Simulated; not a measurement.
# Charge state −2 of V_Ga-H in Ga2O3 (R-3c), part 2 of 2

One charge state (−2) of a complex in Ga2O3 (R-3c), run in a cell of 80 host atoms with 1 Ga taken out and 1 H put in.

Plane-wave PAW DFT, PBEsol; relaxation and single points of a defect supercell at fixed charge in a uniform background.

So far. Step 2 (Relaxation, PBEsol): Neighbours of the added atoms: H80: O35 0.99, O57 2.26, O66 2.37 Å.

**3. Levels and charges at this geometry**

Level of this step: plane-wave PAW DFT, PBEsol; single point of a charged defect supercell on the structure relaxed with PBEsol; PAW set soft_1.

The relaxed structure is kept and the sampling changed to a 2×2×2 shifted mesh. This run also reports how far each state near the gap is spread, and the spin density at the nuclei.

The sampling is now a 2×2×2 shifted mesh.

Contents of qm2_M2.point/input.yaml:

```yaml
crystal:
  checkpoint: "../qm2_M2.relax.run"
  host: checkpoint
total_charge: -2
basis:
  ecutwfc: 420
  xc_grid: 2
hamiltonian:
  xc: pbesol
  pseudopotentials: { kind: paw, paw: { folder: soft_1 }, xc_functional: pbe }
kpoints:
  mp_grid: { grid: [2, 2, 2], shift: [0.5, 0.5, 0.5] }
magnetization:
  spin_polarized: true
  initial_magnetization: 2
  spin_locking: { lock_magnetization: hard }
scf:
  occupations: { method: fermi_dirac, width: 0.01 }
  max_iter: 80
output:
  forces: true
  eigenvalues: true
  charged_corrections:
    epsilon: [4.48, 4.48, 4.34]
    static_epsilon: [13.08, 13.08, 18.82]
    defect_position: [0.572138, 0.572138, 0.572138]
  eigenstates: { localisation: true }
  populations: true
  efg: {}
checkpoint:
  read: "../qm2_M2.relax.run"
  write: "../qm2_M2.point.run"
  compress: false
  write_wavefunctions: false
  write_every: 100000
```

Launch:

```sh
$ dft run input.yaml --threads 4 --pin off --max-ram 15073MiB --backend cpu --events-out ev --progress --plain --runs-dir out
```

Numbers of over 12 decimals in the logs are rounded to 6 here.

Output:

```text
[...]
crystal.checkpoint: the structure is that of <dir>, a `relax` run, at its step 8: its result, under pbesol at a charge of -2 e; 80 atoms read, 0 with a starting moment; crystal.structure_sha256 for this input is
[...]
Crystal: 80 atoms, lattice volume = 776.784 Å³
Basis set: ecut = 420 eV, 15215 PW (Γ), exchange–correlation on 144×144×144 points (8 copies of the dense FFT grid, shifted against one another)
Bands: 428, of which v1, the nominal top of the filled ones, is band 347 counted from 1 (346 counted from 0)
Symmetry: 1 space group operations
[...]
k-points: 4 of 8 (time reversal used)
[...]
Stability of the state it starts from, as read at its close in the collinear treatment: not read negative (Ritz values of 1 − χ₀K, real part plus size of imaginary part, from 0.87 to 1.1, by its mixing steps under no symmetry); [...]
Starting moments: Σ|m| = 2 μB on 80 of 80 sites; this step starts from the density that it was given
[...]
iter 1 solved again at ethr=1.66e-5 eV; its pass at ethr=3.10e-3 eV (dr2=1.15e-1 eV) is discarded
SCF iter   1: F=—  HF=-142978.866297 eV  |F-HF|=—  |Δ(HF+E_count)|=         —  Δρ=3.21e-3 (↑2.60e-4 ↓3.21e-3)  dr2=1.14e-1  dr2_m=1.83e-2  M=2.000 μB ∫|m|=2.104 μB  β_m=0.30  ethr=1.66e-5  ⟨swp⟩=6.0  Hψ=17983  notcnv=0
[...]
spin=Collinear: Kerker preconditioning applied to the charge; magnetization (m = ρ↑ − ρ↓) channel mixes plain (no charge-response kernel on spin).
SCF iter   2: F=—  HF=-142978.864659 eV  |F-HF|=—  |Δ(HF+E_count)|=   1.64e-3  Δρ=2.25e-3 (↑5.15e-4 ↓2.25e-3)  dr2=5.08e-2  dr2_m=7.41e-3  M=2.000 μB ∫|m|=2.102 μB  β_m=0.25  ethr=1.64e-5  ⟨swp⟩=2.0  Hψ=4108  notcnv=0
[...]
SCF iter  16: F=-142978.861639 eV  HF=-142978.861639 eV  |F-HF|=1.43e-9  |Δ(HF+E_count)|=  4.37e-10  Δρ=5.00e-7 (↑1.97e-7 ↓5.00e-7)  dr2=3.25e-9  dr2_m=3.55e-10  M=2.000 μB ∫|m|=2.100 μB  ethr=1.14e-12  ⟨swp⟩=2.0  Hψ=6154  notcnv=0
SCF 1 converged in 16 iterations: F = -142978.861639 eV  dr2 = 3.25e-9
[...]
SCF converged after 16 iterations
[...]
Magnetization: 2.0000 μB (348.0000 up, 346.0000 down)
Absolute magnetization: 2.0168 μB (∫|ρ↑−ρ↓|, with the PAW one-centre terms)
[...]
Per-site moments (μB) at R_I (Å): [(0.00560985, 0.795331), (0.00599543, 0.793674), (0.00645304, 0.794416), [... 77 left out ...]
Free energy (F): -142978.861639 eV
[...]
Internal energy: -142978.856878 eV  (E = F + TS)
E sigma→0 (E₀):  -142978.859258 eV
Entropy (-TS):   -0.004762 eV (-0.060 meV/atom)
Fermi energy:    10.890319 (↑ 13.185892, ↓ 8.860844) eV
[...]
--- Forces (eV/Å), atoms counted from 1 ---
  atom   1  Ga    -0.01169434     0.00528060     0.00836891
  atom   2  Ga    -0.00674687     0.00454907     0.00014789
  [... 8 atoms left out ...]
  atom  11  Ga     0.03577686    -0.01924548    -0.07291594
  [... 23 atoms left out ...]
  atom  35  O     -0.01025709     0.00451500     0.00713597
  [... 3 atoms left out ...]
  atom  39  O      0.03652378     0.03319163    -0.02024457
  [... 1 atom left out ...]
  atom  41  Ga     0.01382383     0.05139025    -0.06245191
  [... 15 atoms left out ...]
  atom  57  O     -0.03711806     0.02569571     0.00453831
  [... 2 atoms left out ...]
  atom  60  O     -0.03006472     0.01465501    -0.00414453
  [... 5 atoms left out ...]
  atom  66  O     -0.00093517    -0.02853660     0.02162189
  [... 1 atom left out ...]
  atom  68  O     -0.00229138    -0.03263530    -0.00651184
  [... 4 atoms left out ...]
  atom  73  Ga    -0.02089553     0.01101863     0.00009727
  [... 6 atoms left out ...]
  atom  80  H      0.02536400    -0.01072127    -0.00200682
  max |Σ_I F_I| component: 1.38e-5 eV/Å
--- PAW observables at the nuclei: V_zz in 10²¹ V/m², potentials from the cell's mean, atoms counted from 1 ---
  [... 20 lines on atoms farther from the defect left out ...]
  atom  11  Ga V_zz =    +2.696925   η = 0.9184   by run symmetry: allowed
            electrostatic potential = -4134.445639 V   contact ρ = 191122.482808 e/Å³   contact ρ_s (e/Å³): all electrons +1.352959, valence +1.335889
  [... 46 lines on atoms farther from the defect left out ...]
  atom  35  O  V_zz =    +8.941654   η = 0.7656   by run symmetry: allowed
[...]
atom  39  O  V_zz =    -7.014301   η = 0.5767   by run symmetry: allowed
[...]
atom  41  Ga V_zz =    -2.508896   η = 0.8370   by run symmetry: allowed
[...]
atom  57  O  V_zz =    -4.383257   η = 0.4699   by run symmetry: allowed
[...]
atom  60  O  V_zz =    -6.527016   η = 0.6111   by run symmetry: allowed
[...]
atom  66  O  V_zz =    -3.525486   η = 0.8937   by run symmetry: allowed
[...]
atom  68  O  V_zz =    -6.298153   η = 0.6999   by run symmetry: allowed
[...]
atom  73  Ga V_zz =    +1.000612   η = 0.5646   by run symmetry: allowed
[...]
atom  80  H  V_zz =    +3.470017   η = 0.0441   by run symmetry: allowed
[...]
F Makov-Payne    = n/a  (the rows are of the electrons' constant alone; dft place-levels tells what screens the charge)
[...]
--- Band table (eV; the first three rows and the last of 8) ---
[...]
[... further k-points left out ...]
--- Löwdin populations: 80 sites ---
  site symbol       q [e]    m [muB]
     0     Ga     12.0117     0.0170
     1     Ga     12.0109     0.0184
  [... 8 atoms left out ...]
    10     Ga     12.0058     0.0103
  [... 23 atoms left out ...]
    34      O      6.5995     0.0085
  [... 3 atoms left out ...]
    38      O      6.6542     0.0876
  [... 1 atom left out ...]
    40     Ga     12.0032     0.0100
  [... 15 atoms left out ...]
    56      O      6.6182     0.2223
  [... 2 atoms left out ...]
    59      O      6.6400     0.1082
  [... 5 atoms left out ...]
    65      O      6.6173     0.2192
  [... 1 atom left out ...]
    67      O      6.6442     0.1110
  [... 4 atoms left out ...]
    72     Ga     12.0052     0.0081
  [... 6 atoms left out ...]
    79      H      0.5952     0.0008
  spilling = 0.002598 (of n_electrons = 694.000000)
```

Elapsed: 6.4 min, on 4 threads of Arm Neoverse V1, shared host; peak memory 6.3 GiB.

Under PBEsol at a 2×2×2 shifted mesh the largest force component on this structure is 0.07 eV/Å.

States next to the filling edge at the first k-point, on the run's own zero (eigenstates.tsv). The participation number counts the atoms that a state is spread over, of 80; bands count from 0.

```csv
spin,band,energy (eV),occupation,participation,largest share on,share
down,340,8.487,1.00,32.7,O74,0.10
down,341,8.530,1.00,33.5,O75,0.06
down,342,8.585,1.00,16.4,O57,0.18
down,343,8.736,1.00,12.0,O68,0.19
down,344,8.772,1.00,9.6,O68,0.22
down,345,8.820,0.98,5.4,O60,0.40
down,346,8.949,0.00,8.3,O66,0.23
down,347,11.900,0.00,78.9,Ga3,0.02
down,348,13.703,0.00,78.6,Ga2,0.02
down,349,14.768,0.00,54.2,Ga24,0.05
down,350,14.793,0.00,58.6,Ga14,0.05
up,342,8.480,1.00,32.3,O76,0.08
up,343,8.528,1.00,13.7,O66,0.18
up,344,8.585,1.00,17.7,O68,0.17
up,345,8.634,1.00,10.4,O60,0.22
up,346,8.687,1.00,10.6,O39,0.23
up,347,11.857,1.00,78.8,Ga3,0.02
up,348,13.662,0.00,78.7,Ga2,0.02
up,349,14.734,0.00,53.8,Ga21,0.05
up,350,14.757,0.00,58.5,Ga14,0.05
up,351,14.773,0.00,53.1,Ga3,0.05
up,352,14.971,0.00,72.0,Ga22,0.03
```

Valence electrons by atom (Löwdin), nearest atoms first, with the excess over far atoms of the same element, which can also hold differences between inequivalent host sites (the log counts sites from 0):

```csv
atom,distance from the centre (Å),electrons,excess
H80,1.05,0.595,-
O35,1.92,6.600,-0.057
O57,2.03,6.618,-0.038
O66,2.04,6.617,-0.039
O68,2.20,6.644,-0.012
O39,2.20,6.654,-0.002
O60,2.22,6.640,-0.016
Ga73,2.67,12.005,-0.004
```

The largest moments in the atoms' spheres: O57 0.18, O66 0.18, O68 0.09, O60 0.09, O39 0.07, O5 0.06 μB.

Contact couplings A = (2/3) μ0 ge μB gN μN ρs / (2S h), for each element's most abundant magnetic isotope:

```csv
atom,isotope,distance from the centre (Å),contact spin density (e/Å³),A (MHz)
Ga3,69Ga,7.30,2.11,167.8
Ga2,69Ga,6.17,1.94,154.8
Ga14,69Ga,5.75,1.91,152.3
Ga22,69Ga,3.67,1.89,150.9
Ga24,69Ga,5.74,1.88,150.3
Ga44,69Ga,5.75,1.86,148.2
Ga61,69Ga,5.85,1.84,146.9
Ga13,69Ga,5.00,1.80,143.2
Ga43,69Ga,4.99,1.79,142.8
Ga1,69Ga,3.89,1.79,142.8
```

From the caveats of place-levels on the PBEsol run of this state at a 2×2×2 shifted mesh, each cut to its opening words:

- charge −2 (2 μB): it parts from the run at its places by a charge that spreads by about 3.6 Å along one vector (1.4 Å or more is wide), by its potential at epsilon [4.48, 4.48, [...]
- charge −2 (2 μB): its moments are held at its close (magnetization.spin_locking), by a field of 2.022 eV a Bohr magneton, and its energy and levels are of the state that this [...]

**4. Outcome**

| Quantity | Value |
| --- | --- |
| charge | −2 |
| total moment | 2.00 μB, locked in the input |
| energy over the lowest state of this charge, uncorrected | 3.72 eV |
| energy gained in the first finished relaxation of this state as set up | 2.37 eV, from the start as set up |
| largest displacement from the places given at the start | 0.34 Å |
| atoms nearest to the centre | H 1.05, O 1.92, O 2.03, O 2.04, O 2.20, O 2.20, O 2.22 Å |
| states at the filling edge | filled in part |
| largest moment in an atom's sphere | 0.18 μB on O57; 1 other comes within a tenth of that |

What this shows: At charge −2 the cell relaxes by 2.37 eV from its start (a figure that depends in part on that start) in its first finished relaxation; after the last one (PBEsol) atoms stand up to 0.34 Å from the places given at the start. place-levels (PBEsol) holds charge −2 at 0 μB (lowest) and 2 μB (3.65 eV over the lowest), and puts (−1/−2) at 0.72 eV above the valence top, with a gap of 2.70 eV. Another run of this charge, with another spin or start, lies 3.72 eV lower under PBEsol at a 2×2×2 shifted mesh, so this is not the ground state. The energy fell by 2.366 eV from the randomly displaced start; against the sites as typed, H80 ends farthest off, by 0.34 Å, once the mean shift is taken out. Under PBEsol at a 2×2×2 shifted mesh, some levels at the filling edge are filled in part, under a smearing of 0.01 eV. Under PBEsol the spin or a carrier reads as spread out; as far as it is, those hyperfine couplings shrink as the cell grows and aren't those of a centre alone. What this leaves open: PBEsol makes the gap too small and tends to spread out bound carriers.

[Logs are printed without paths, hosts, clocks, repeated set-up lines and the standing remarks that a program may print on its own settings, such as how far it seeks lower states.]

[Hosts, paths, dates, database ids (printed as entryN), source tags and the programs' standing remarks are cut or masked in the printed files.]

[A defect's name tells the site on which it was built; relaxed atoms can leave that site.]

[For some hosts the program warned that the k-mesh of the response run may be too coarse for force constants and the static dielectric constant; such warnings are not shown here.]
